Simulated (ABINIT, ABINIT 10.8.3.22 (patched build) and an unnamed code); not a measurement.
**RbH (Fm-3m): one GW calculation in two programs**

Aim: repeat a many-body step on RbH (Fm-3m) in a second program.

Calculated with ABINIT 10.8.3.22 (patched build) and the unnamed code; LDA and many-body steps on it, plane waves.

This is a report of a sequence of runs, with most program output left out.

The database entry behind the starting cell differs from later determinations by our own check (0.1 to 0.3 % short, probably kX units), so it need not match the best structure at ambient conditions.

### Step 1. The structure

Symmetry: Fm-3m, No. 225, cubic system. The conventional cell has a = 6.037 Å, b = 6.037 Å, c = 6.037 Å, α = 90.00°, β = 90.00°, γ = 90.00°. Nearest to Rb lie 6 H at 3.02 Å. Nearest to H lie 6 Rb at 3.02 Å. Farther neighbours are not listed.

As a file:

```cif
data_structure
_symmetry_space_group_name_H-M 'P 1'
_symmetry_Int_Tables_number 1
_cell_length_a 4.2688
_cell_length_b 4.2688
_cell_length_c 4.2688
_cell_angle_alpha 60.000
_cell_angle_beta 60.000
_cell_angle_gamma 60.000
_cell_volume 55.01
loop_
_atom_site_label
_atom_site_type_symbol
_atom_site_fract_x
_atom_site_fract_y
_atom_site_fract_z
_atom_site_occupancy
Rb1 Rb 0.00000 0.00000 0.00000 1
H2 H 0.50000 0.50000 0.50000 1
```

The cell and positions come from the Crystallography Open Database and are kept as given unless a step says otherwise.

### Step 2. Empty states on the mesh, 4×4×4 mesh, 141 bands

This step: ABINIT 10.8.3.22 (patched build); DFT, LDA, plane waves, norm-conserving pseudopotentials.

The sums over transitions need many empty states on a uniform mesh; this step solves for them.

run.abi

```
acell 3*1.0 Angstrom
rprim 
  0.000000000000 3.018500000000 3.018500000000
  3.018500000000 0.000000000000 3.018500000000
  3.018500000000 3.018500000000 0.000000000000
ntypat 2
znucl 37 1
natom 2
typat 1 2
xred 
  0.000000000000 0.000000000000 0.000000000000
  0.500000000000 0.500000000000 0.500000000000
pp_dirpath "pseudos"
pseudos "Rb.upf, H.upf"
ecut 31
ngkpt 4 4 4
nshiftk 1
shiftk 0 0 0
kptopt 1
chksymbreak 0
iscf -2
irdden 1
istwfk *1
nband 141
nbdbuf 12
tolwfr 1e-09
nstep 60
prtvol 0
indata_prefix "in"
outdata_prefix "out"
tmpdata_prefix "tmp"
```

On the command line:

```console
abinit run.abi > log
```

Numbers from this step:

```
gap                                                           : 2.536 eV
k of the valence top                                          : 0.5, 0, 0
k of the conduction bottom                                    : 0.5, 0, 0
least direct gap                                              : 2.536 eV
k points computed                                             : 8
lowest point of the top converged band, above the valence top : 92.3685 eV
```

On this mesh the gap is 2.536 eV.

The density comes from a self-consistent run that is not shown.

### Step 3. Screening, 4×4×4 mesh, 55 bands, screening to 114.3 eV

The RPA dielectric matrix is built and inverted for each q.

This step: RPA screening on LDA, plane waves, norm-conserving pseudopotentials.

Edit run.abi of step 2 so:

```diff
@@ -20,10 +20,11 @@
 chksymbreak 0
-iscf -2
-irdden 1
 istwfk *1
-nband 141
-nbdbuf 12
-tolwfr 1e-09
-nstep 60
-prtvol 0
+occopt 1
+irdwfk 1
+optdriver 3
+nband 55
+ecuteps 4.2
+inclvkb 2
+awtr 1
+symchi 1
 indata_prefix "in"
```

On the command line:

```console
abinit run.abi > log
```

This step gave:

```yaml
eps_infinity_with_local_fields_on_this_mesh_along_the_program_s_q_direction: 2.900
the_same_without_local_fields: 3.318
plasma_frequency: 15.83 eV
plane_waves_in_the_screening_matrix: 169
```

Local fields lower ε∞ by 13 %.

### Step 4. ABINIT, norm-conserving, Godby-Needs plasmon pole

The self-energy is evaluated for the states that the input lists, and the levels follow from it, in one-shot runs by the linearised quasiparticle equation.

This step: G0W0 on LDA, plane waves, norm-conserving pseudopotentials.

Edit run.abi of step 3 so:

```diff
@@ -23,8 +23,17 @@
 irdwfk 1
-optdriver 3
+optdriver 4
 nband 55
+gwcalctyp 0
+ecutsigx 31
+symsigma 1
+nkptgw 2
+kptgw 
+  0.5000000000 0.0000000000 0.0000000000
+  0.0000000000 0.0000000000 0.0000000000
+bdgw 
+  3 8
+  2 9
 ecuteps 4.2
-inclvkb 2
-awtr 1
-symchi 1
+irdscr 1
+ppmodel 1
 indata_prefix "in"
```

On the command line:

```console
abinit run.abi > log
```

Numbers from this step:

```
G0W0 gap on the points computed              : 5.018 eV
starting gap on the mesh                     : 2.536 eV
k of the valence top                         : 0.5, 0, 0
k of the conduction bottom                   : 0.5, 0, 0
Z at the valence top                         : 0.782
Z at the conduction bottom                   : 0.836
least direct G0W0 gap on the computed points : 5.018 eV
```

The gap on the mesh goes from 2.54 eV to 5.02 eV, a correction of +2.48 eV.

### Step 5. Screening, 4×4×4 mesh, 55 bands, screening to 114.3 eV

This step: RPA screening on LDA, plane waves, norm-conserving pseudopotentials.

Edit run.abi of step 4 so:

```diff
@@ -23,17 +23,14 @@
 irdwfk 1
-optdriver 4
+optdriver 3
 nband 55
-gwcalctyp 0
-ecutsigx 31
-symsigma 1
-nkptgw 2
-kptgw 
-  0.5000000000 0.0000000000 0.0000000000
-  0.0000000000 0.0000000000 0.0000000000
-bdgw 
-  3 8
-  2 9
 ecuteps 4.2
-irdscr 1
-ppmodel 1
+inclvkb 2
+awtr 1
+symchi 1
+gwcalctyp 2
+nfreqre 16
+freqremax 40 eV
+nfreqim 8
+spmeth 1
+nomegasf 120
 indata_prefix "in"
```

On the command line:

```console
abinit run.abi > log
```

This step gave:

```
ε∞ with local fields, on this mesh, along the program's q direction : 2.911
the same without local fields                                       : 3.332
plasma frequency                                                    : 15.83 eV
plane waves in the screening matrix                                 : 169
```

### Step 6. ABINIT, norm-conserving, contour deformation

This step: G0W0 on LDA, plane waves, norm-conserving pseudopotentials.

Edit run.abi of step 5 so:

```diff
@@ -23,14 +23,16 @@
 irdwfk 1
-optdriver 3
+optdriver 4
 nband 55
+gwcalctyp 2
+ecutsigx 31
+symsigma 1
+nkptgw 2
+kptgw 
+  0.5000000000 0.0000000000 0.0000000000
+  0.0000000000 0.0000000000 0.0000000000
+bdgw 
+  3 8
+  2 9
 ecuteps 4.2
-inclvkb 2
-awtr 1
-symchi 1
-gwcalctyp 2
-nfreqre 16
-freqremax 40 eV
-nfreqim 8
-spmeth 1
-nomegasf 120
+irdscr 1
 indata_prefix "in"
```

On the command line:

```console
abinit run.abi > log
```

Numbers from this step:

| Item | Value |
| --- | --- |
| G0W0 gap on the points computed | 4.772 eV |
| starting gap on the mesh | 2.536 eV |
| k of the valence top | 0.5, 0, 0 |
| k of the conduction bottom | 0.5, 0, 0 |
| Z at the valence top | 0.722 |
| Z at the conduction bottom | 0.804 |
| least direct G0W0 gap on the computed points | 4.772 eV |

Against G0W0 in ABINIT (4×4×4 mesh, 55 bands, screening to 114.3 eV, Godby-Needs plasmon pole), the gap moves by −0.246 eV.

### Step 7. The unnamed code, norm-conserving, Godby-Needs plasmon pole

This step: unnamed code; G0W0 on LDA, plane waves, norm-conserving pseudopotentials.

Now the one-shot GW correction: screening in the RPA, then the self-energy of the levels asked for.

input.yaml

```yaml
crystal:
  lattice:
    - [0.0, 3.0185, 3.0185]
    - [3.0185, 0.0, 3.0185]
    - [3.0185, 3.0185, 0.0]
  atoms:
    - { symbol: Rb, position: [0.0, 0.0, 0.0] }
    - { symbol: H, position: [0.5, 0.5, 0.5] }
kpoints:
  mp_grid: { grid: [4, 4, 4] }
hamiltonian:
  xc: lda
  pseudopotentials: { kind: nc, accuracy: standard }
scf:
  occupations: { method: fixed }
gw:
  n_empty_bands: 50
  ecut_chi: 114.29
  qp_bands: [v2, c2]
  qp_kpoints: [[0.5, 0.0, 0.0], [0.0, 0.0, 0.0]]
  screening: { model: godby_needs }
  pair_densities: pseudo
  plasmon_pole_fit_frequency: 15.8327
basis:
  ecutwfc: 843.55
```

On the command line:

```console
dft run input.yaml --threads 1 --pin off --max-ram 1382MiB --backend cpu --events-out ev --progress --plain --runs-dir out
```

The job ended after 6.6 s (1 thread; peak memory 0.33 GiB).

Numbers from this step:

```
G0W0 gap on the points computed : 4.980 eV
starting gap on the mesh        : 2.534 eV
Z at the valence top            : 0.7797
Z at the conduction bottom      : 0.8347
k of the valence top            : 0, 0, -0.5
k of the conduction bottom      : 0, 0, -0.5
gap by the linearised equation  : 5.010 eV
```

Against G0W0 in ABINIT (4×4×4 mesh, 55 bands, screening to 114.3 eV, Godby-Needs plasmon pole), the gap moves by −0.038 eV.

### Step 8. The unnamed code, PAW, contour deformation

This step: G0W0 on LDA, plane waves, PAW.

input.yaml, the sections that differ from step 7:

```yaml
hamiltonian:
  xc: lda
gw:
  n_empty_bands: 50
  ecut_chi: 114.29
  qp_bands: [v2, c2]
  qp_kpoints: [[0.5, 0.0, 0.0], [0.0, 0.0, 0.0]]
  screening: { model: contour_deformation }
# crystal, kpoints, scf: as in step 7
# basis: removed
```

The job ended after 3.5 s (1 thread; peak memory 0.27 GiB).

Numbers from this step:

```
G0W0 gap on the points computed : 4.745 eV
starting gap on the mesh        : 2.533 eV
Z at the valence top            : 0.7354
Z at the conduction bottom      : 0.8104
k of the valence top            : 0, 0, -0.5
k of the conduction bottom      : 0, 0, -0.5
gap by the linearised equation  : 4.822 eV
```

Against G0W0 in ABINIT (4×4×4 mesh, 55 bands, screening to 114.3 eV, contour deformation), the gap moves by −0.027 eV.

### Step 9. The unnamed code, norm-conserving, contour deformation

This step: G0W0 on LDA, plane waves, norm-conserving pseudopotentials.

Edit input.yaml of step 8 so:

```diff
@@ -12,2 +12,3 @@
   xc: lda
+  pseudopotentials: { kind: nc, accuracy: standard }
 scf:
@@ -20 +21,4 @@
   screening: { model: contour_deformation }
+  pair_densities: pseudo
+basis:
+  ecutwfc: 843.55
```

It took 6.7 s on 1 thread; peak memory 0.28 GiB.

This step gave:

```yaml
g0w0_gap_on_the_points_computed: 4.751 eV
starting_gap_on_the_mesh: 2.534 eV
k_of_the_valence_top: 0, 0, -0.5
k_of_the_conduction_bottom: 0, 0, -0.5
gap_by_the_linearised_equation: 4.831 eV
```

Against G0W0 in ABINIT (4×4×4 mesh, 55 bands, screening to 114.3 eV, contour deformation), the gap moves by −0.021 eV.

### Step 10. Side by side

Times are wall times on the hardware named with each run, good to a factor of about two.

| run | mesh | bands | screening cutoff (eV) | DFT gap (eV) | gap on the mesh (eV) | direct (eV) | ε∞ used | time |
| --- | --- | --- | --- | --- | --- | --- | --- | --- |
| ABINIT, norm-conserving, Godby-Needs plasmon pole | 4×4×4 | 55 | 114.3 | 2.536 | 5.018 | 5.018 | 2.90 | - |
| ABINIT, norm-conserving, contour deformation | 4×4×4 | 55 | 114.3 | 2.536 | 4.772 | 4.772 | 2.91 | - |
| unnamed code, norm-conserving, Godby-Needs plasmon pole | 4×4×4 | 55 | 114.29 | 2.534 | 4.980 | - | 2.90 | 6.6 s |
| unnamed code, PAW, contour deformation | 4×4×4 | 55 | 114.29 | 2.533 | 4.745 | - | 2.90 | 3.5 s |
| unnamed code, norm-conserving, contour deformation | 4×4×4 | 55 | 114.29 | 2.534 | 4.751 | - | 2.90 | 6.7 s |

### Step 11. Outcome

* ABINIT, norm-conserving, Godby-Needs plasmon pole: 5.018 eV
* ABINIT, norm-conserving, contour deformation: 4.772 eV
* the unnamed code, norm-conserving, Godby-Needs plasmon pole: 4.980 eV
* the unnamed code, PAW, contour deformation: 4.745 eV
* the unnamed code, norm-conserving, contour deformation: 4.751 eV
* known limits: not at the basis limit; no spin-orbit coupling

What this shows: unnamed code, norm-conserving, Godby-Needs plasmon pole lies −0.038 eV from ABINIT, norm-conserving, Godby-Needs plasmon pole; the starts differ by −0.002 eV and the shifts by −0.036 eV. The unnamed code solves the quasiparticle equation for its root while ABINIT linearises it; linearised, the unnamed code gives 5.010 eV, −0.008 eV from ABINIT. The unnamed code, PAW, contour deformation lies −0.027 eV from ABINIT, norm-conserving, contour deformation; the starts differ by −0.002 eV and the shifts by −0.025 eV. The unnamed code solves the quasiparticle equation for its root while ABINIT linearises it; linearised, the unnamed code gives 4.822 eV, +0.050 eV from ABINIT. The unnamed code, norm-conserving, contour deformation lies −0.021 eV from ABINIT, norm-conserving, contour deformation; the starts differ by −0.002 eV and the shifts by −0.019 eV. The unnamed code solves the quasiparticle equation for its root while ABINIT linearises it; linearised, the unnamed code gives 4.831 eV, +0.059 eV from ABINIT. Rows with PAW differ in potentials and in the treatment of core-valence exchange; only pairs with norm-conserving files and the same frequency model test the programs themselves. The unnamed code builds its density on the GW mesh itself and its time holds the whole chain; ABINIT read a density from a denser mesh. Bands and cutoff are finite, so the gap is not at the basis limit. The miss can reach some tenths of an eV and take either sign; the mesh is an error of its own. In the G0W0 runs levels were corrected at 2 k points alone, so a gap called «on the mesh» is the least over those, and an edge elsewhere would be missed. The many-body steps are scalar-relativistic: spin-orbit coupling is not in them.

[Paths, hosts, dates, memory and timing lines, banners, echoed tables and standing remarks are left out of the program output.]

[Logs are printed without paths, hosts, clocks, repeated set-up lines and the standing remarks that a program may print on its own settings, such as how far it seeks lower states.]

[Runs of the session that timed out or met a known fault of the program may be left out.]

[Hosts, paths, dates, database ids (printed as entryN), source tags and the programs' standing remarks are cut or masked in the printed files.]

[G0W0 gaps are taken among the corrected bands and points alone; a level outside them can change the order at an edge.]

[Where the unnamed code stands beside ABINIT at settings called matched, ABINIT's density can come from a denser mesh and the files from another edition; pairs whose starting gaps differed by over 0.03 eV were left out, so agreement reads better than it is.]
